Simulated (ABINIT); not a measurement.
# BN (R3m): G0W0 in ABINIT against the wavefunction cutoff in GW, part 2 of 2

Wanted: the cheapest wavefunction cutoff in GW that holds the gap of BN (R3m).

ABINIT 10.8.3; LDA and many-body steps on it, plane waves. Known limits of the many-body steps: not at the basis limit.

So far. Step 2 (Screening, 6×6×6 mesh, 12 bands, screening to 106.1 eV): Local fields lower ε∞ by 7 %. Step 5 (18 Ha): The gap on the mesh goes from 4.13 eV to 5.84 eV, a correction of +1.71 eV.

## (6) Screening, 6×6×6 mesh, 12 bands, screening to 106.1 eV

This step: RPA screening on LDA, plane waves, norm-conserving pseudopotentials.

File run.abi:

```
acell 3*1.0 Angstrom
rprim 
  1.251121783212 0.722335498301 3.372934403305
  -1.251121783212 0.722335498301 3.372934403305
  -0.000000000000 -1.444670996678 3.372934403289
ntypat 2
znucl 5 7
natom 2
typat 1 2
xred 
  0.999671200000 0.999671200000 0.999671200000
  0.332761800000 0.332761800000 0.332761800000
pp_dirpath "pseudos"
pseudos "B.upf, N.upf"
ecut 36
ngkpt 6 6 6
nshiftk 1
shiftk 0 0 0
kptopt 1
chksymbreak 0
istwfk *1
occopt 1
irdwfk 1
optdriver 3
nband 12
ecuteps 3.9
inclvkb 2
awtr 1
symchi 1
ecutwfn 27
indata_prefix "in"
outdata_prefix "out"
tmpdata_prefix "tmp"
```

The run is started by

```
> OMP_NUM_THREADS=1 mpirun -n 4 abinit run.abi > log
```

What it wrote:

```text
.Version 10.8.3 of ABINIT. v10.8.2 released Aug 2026.

 Symmetries : space group R3 m (#160); Bravais hR (rhombohedral)
[... echo of the input left out ...]
== DATASET  1 ==================================================================
-   mpi_nproc: 4, omp_nthreads: 1 (-1 if OMP is not activated)

--- !DatasetInfo
iteration_state: {dtset: 1, }
dimensions: {natom: 2, nkpt: 32, mband: 12, nsppol: 1, nspinor: 1, nspden: 1, mpw: 843, }
cutoff_energies: {ecut:  27.0, pawecutdg:  -1.0, }
[...]
--------------------------------------------------------------------------------
[... chi0 elements left out ...]
 For q-point:  0.000010 0.000020 0.000030
  dielectric constant =   3.8736
  dielectric constant without local fields =   4.1643

  Average fulfillment of the sum rule on Im[epsilon] for q-point    1 :     23.58  [%]
[... wings left out ...]
  q-point number  2        q = ( 0.166667, 0.000000, 0.000000) [r.l.u.]
--------------------------------------------------------------------------------
[... chi0 elements left out ...]
  Average fulfillment of the sum rule on Im[epsilon] for q-point    2 :     67.40  [%]

 [... 30 further q-points ...]
```

It took 7.6 s on 4 MPI ranks of Arm Neoverse V2, shared host; peak memory 0.44 GiB.

This step gave:

```
ε∞ with local fields, on this mesh, along the program's q direction : 3.874
the same without local fields                                       : 4.164
plasma frequency                                                    : 24.56 eV
plane waves in the screening matrix                                 : 41
```

## (7) 27 Ha

This step: G0W0 on LDA, plane waves, norm-conserving pseudopotentials.

Changes to run.abi since step 6:

```diff
@@ -23,8 +23,19 @@
 irdwfk 1
-optdriver 3
+optdriver 4
 nband 12
+gwcalctyp 0
+ecutsigx 27
+symsigma 1
+nkptgw 3
+kptgw 
+  -0.3333333333 0.3333333333 0.0000000000
+  0.5000000000 0.5000000000 0.0000000000
+  0.0000000000 0.0000000000 0.0000000000
+bdgw 
+  3 6
+  3 6
+  3 7
 ecuteps 3.9
-inclvkb 2
-awtr 1
-symchi 1
+irdscr 1
+ppmodel 1
 ecutwfn 27
```

What it wrote:

```text
.Version 10.8.3 of ABINIT. v10.8.2 released Aug 2026.

 Symmetries : space group R3 m (#160); Bravais hR (rhombohedral)
[... echo of the input left out ...]
== DATASET  1 ==================================================================
-   mpi_nproc: 4, omp_nthreads: 1 (-1 if OMP is not activated)

--- !DatasetInfo
iteration_state: {dtset: 1, }
dimensions: {natom: 2, nkpt: 32, mband: 12, nsppol: 1, nspinor: 1, nspden: 1, mpw: 843, }
cutoff_energies: {ecut:  27.0, pawecutdg:  -1.0, }
[...]
Band     E0 <VxcDFT>   SigX SigC(E0)      Z dSigC/dE  Sig(E)    E-E0       E
[...]
6  14.067 -14.385  -7.394  -3.528   0.838  -0.193 -11.482   2.903  16.970
        7  14.067 -14.385  -7.394  -3.528   0.838  -0.193 -11.482   2.903  16.970

== END DATASET(S) ==============================================================
================================================================================

 -outvars: echo values of variables after computation  --------
           etotal      0.0000000000E+00
            nband          12
             nkpt          32
          spgroup         160
 [... the other variables as echoed above ...]

 Calculation completed.
```

It took 2.9 s on 4 MPI ranks; peak memory 0.14 GiB; 11 s of CPU time.

Numbers from this step:

- G0W0 gap on the points computed: 5.860 eV
- starting gap on the mesh: 4.132 eV
- k of the valence top: -0.3333, 0.3333, 0
- k of the conduction bottom: 0.5, 0.5, 0
- least direct G0W0 gap on the computed points: 6.428 eV

Against the run before, the gap moves by +0.018 eV.

## (8) Screening, 6×6×6 mesh, 12 bands, screening to 106.1 eV

This step: RPA screening on LDA, plane waves, norm-conserving pseudopotentials.

Changes to run.abi since step 7:

```diff
@@ -23,20 +23,8 @@
 irdwfk 1
-optdriver 4
+optdriver 3
 nband 12
-gwcalctyp 0
-ecutsigx 27
-symsigma 1
-nkptgw 3
-kptgw 
-  -0.3333333333 0.3333333333 0.0000000000
-  0.5000000000 0.5000000000 0.0000000000
-  0.0000000000 0.0000000000 0.0000000000
-bdgw 
-  3 6
-  3 6
-  3 7
 ecuteps 3.9
-irdscr 1
-ppmodel 1
-ecutwfn 27
+inclvkb 2
+awtr 1
+symchi 1
 indata_prefix "in"
```

What it wrote:

```text
.Version 10.8.3 of ABINIT. v10.8.2 released Aug 2026.

 Symmetries : space group R3 m (#160); Bravais hR (rhombohedral)
[... echo of the input left out ...]
== DATASET  1 ==================================================================
-   mpi_nproc: 4, omp_nthreads: 1 (-1 if OMP is not activated)

--- !DatasetInfo
iteration_state: {dtset: 1, }
dimensions: {natom: 2, nkpt: 32, mband: 12, nsppol: 1, nspinor: 1, nspden: 1, mpw: 1289, }
cutoff_energies: {ecut:  36.0, pawecutdg:  -1.0, }
[...]
--------------------------------------------------------------------------------
[... chi0 elements left out ...]
 For q-point:  0.000010 0.000020 0.000030
  dielectric constant =   3.8717
  dielectric constant without local fields =   4.1622

  Average fulfillment of the sum rule on Im[epsilon] for q-point    1 :     23.58  [%]
[... wings left out ...]
  q-point number  2        q = ( 0.166667, 0.000000, 0.000000) [r.l.u.]
--------------------------------------------------------------------------------
[... chi0 elements left out ...]
  Average fulfillment of the sum rule on Im[epsilon] for q-point    2 :     67.40  [%]

 [... 30 further q-points ...]
```

Run time: 6.4 s. Hardware: 4 MPI ranks; peak memory 0.49 GiB.

Numbers from this step:

```
ε∞ with local fields, on this mesh, along the program's q direction : 3.872
the same without local fields                                       : 4.162
plasma frequency                                                    : 24.56 eV
plane waves in the screening matrix                                 : 41
```

## (9) 36 Ha

This step: G0W0 on LDA, plane waves, norm-conserving pseudopotentials.

Changes to run.abi since step 8:

```diff
@@ -23,8 +23,19 @@
 irdwfk 1
-optdriver 3
+optdriver 4
 nband 12
+gwcalctyp 0
+ecutsigx 36
+symsigma 1
+nkptgw 3
+kptgw 
+  -0.3333333333 0.3333333333 0.0000000000
+  0.5000000000 0.5000000000 0.0000000000
+  0.0000000000 0.0000000000 0.0000000000
+bdgw 
+  3 6
+  3 6
+  3 7
 ecuteps 3.9
-inclvkb 2
-awtr 1
-symchi 1
+irdscr 1
+ppmodel 1
 indata_prefix "in"
```

What it wrote:

```text
.Version 10.8.3 of ABINIT. v10.8.2 released Aug 2026.

 Symmetries : space group R3 m (#160); Bravais hR (rhombohedral)
[... echo of the input left out ...]
== DATASET  1 ==================================================================
-   mpi_nproc: 4, omp_nthreads: 1 (-1 if OMP is not activated)

--- !DatasetInfo
iteration_state: {dtset: 1, }
dimensions: {natom: 2, nkpt: 32, mband: 12, nsppol: 1, nspinor: 1, nspden: 1, mpw: 1289, }
cutoff_energies: {ecut:  36.0, pawecutdg:  -1.0, }
[...]
Band     E0 <VxcDFT>   SigX SigC(E0)      Z dSigC/dE  Sig(E)    E-E0       E
[...]
6  14.067 -14.384  -7.395  -3.529   0.838  -0.193 -11.484   2.900  16.967
        7  14.067 -14.384  -7.395  -3.529   0.838  -0.193 -11.484   2.900  16.967

== END DATASET(S) ==============================================================
================================================================================

 -outvars: echo values of variables after computation  --------
           etotal      0.0000000000E+00
            nband          12
             nkpt          32
          spgroup         160
 [... the other variables as echoed above ...]

 Calculation completed.
```

It took 3.2 s on 4 MPI ranks; peak memory 0.42 GiB; 13 s of CPU time.

This step gave:

* G0W0 gap on the points computed: 5.865 eV
* starting gap on the mesh: 4.132 eV
* k of the valence top: -0.3333, 0.3333, 0
* k of the conduction bottom: 0.5, 0.5, 0
* least direct G0W0 gap on the computed points: 6.433 eV

Against the run before, the gap moves by +0.005 eV.

## (10) Side by side

Times are wall times on 4 MPI ranks of Arm Neoverse V2, shared host, good to a factor of about two. A run's time includes the screening step that it read.

| run | mesh | bands | screening cutoff (eV) | DFT gap (eV) | gap on the mesh (eV) | direct (eV) | ε∞ used | time |
| --- | --- | --- | --- | --- | --- | --- | --- | --- |
| 10.8 Ha | 6×6×6 | 12 | 106.1 | 4.132 | 5.781 | 6.345 | 3.92 | 6.5 s |
| 18 Ha | 6×6×6 | 12 | 106.1 | 4.132 | 5.842 | 6.409 | 3.88 | 5.6 s |
| 27 Ha | 6×6×6 | 12 | 106.1 | 4.132 | 5.860 | 6.428 | 3.87 | 11 s |
| 36 Ha | 6×6×6 | 12 | 106.1 | 4.132 | 5.865 | 6.433 | 3.87 | 9.6 s |

## (11) Results

```
10.8 Ha      : 5.781 eV
18 Ha        : 5.842 eV
27 Ha        : 5.860 eV
36 Ha        : 5.865 eV
known limits : not at the basis limit
```

The setting moved: wavefunction cutoff in GW. From 10.8 Ha to 36 Ha the gap moves by +0.08 eV. It holds to 0.03 eV from 18 Ha on. Bands and screening cutoff are coupled, so a series along one setting does not show full convergence. The exchange cutoff follows the wavefunction cutoff here. Bands and cutoff are finite, so the gap is not at the basis limit. The miss can reach some tenths of an eV and take either sign; the mesh is an error of its own. In the G0W0 runs levels were corrected at 3 k points alone, so a gap called «on the mesh» is the least over those, and an edge elsewhere would be missed.

[Paths, hosts, dates, memory and timing lines, banners, echoed tables and standing remarks are left out of the program output.]

[Logs are printed without paths, hosts, clocks, repeated set-up lines and the standing remarks that a program may print on its own settings, such as how far it seeks lower states.]

[Runs of the session that timed out or met a known fault of the program may be left out.]

[Hosts, paths, dates, database ids (printed as entryN), source tags and the programs' standing remarks are cut or masked in the printed files.]

[G0W0 gaps are taken among the corrected bands and points alone; a level outside them can change the order at an edge.]

[Where the unnamed code stands beside ABINIT at settings called matched, ABINIT's density can come from a denser mesh and the files from another edition; pairs whose starting gaps differed by over 0.03 eV were left out, so agreement reads better than it is.]
